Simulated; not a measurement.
```cif
data_znni
_symmetry_space_group_name_H-M 'Pm-3m'
_symmetry_Int_Tables_number 221
_cell_length_a 2.8063
_cell_length_b 2.8063
_cell_length_c 2.8063
_cell_angle_alpha 90.000
_cell_angle_beta 90.000
_cell_angle_gamma 90.000
_cell_volume 22.10
loop_
_atom_site_label
_atom_site_type_symbol
_atom_site_symmetry_multiplicity
_atom_site_Wyckoff_symbol
_atom_site_fract_x
_atom_site_fract_y
_atom_site_fract_z
_atom_site_occupancy
Zn1 Zn 1 b 0.50000 0.50000 0.50000 1
Ni1 Ni 1 a 0.00000 0.00000 0.00000 1
_calc_subject 'ZnNi (Pm-3m): relaxing the cell for a phonon run'
_calc_method 'DFT LDA, scalar-relativistic, plane waves, PAW'
_calc_program 'unnamed code'
_calc_settings_of_one_run 'cutoff 420 eV, 16×16×16 k-mesh, Methfessel-Paxton occupations, smearing width 0.15 eV'
_calc_cost '4 runs, 22 s in all on 4 threads of Arm Neoverse N1, shared host (the runs of this entry)'
_calc_notes 'The database entry behind the starting cell is an old determination (1936). The runs are without spin polarisation, although Ni often carries a moment.'
_calc_space_group_after_relaxation_within_0p01_a 'Pm-3m'
_calc_lattice_constant_a '2.806 Å'
_calc_lattice_constant_b '2.806 Å'
_calc_lattice_constant_c '2.806 Å'
_calc_volume_per_atom '11.1 Å³'
```

[Logs are printed without paths, hosts, clocks, repeated set-up lines and the standing remarks that a program may print on its own settings, such as how far it seeks lower states.]

[Hosts, paths, dates, database ids (printed as entryN), source tags and the programs' standing remarks are cut or masked in the printed files.]
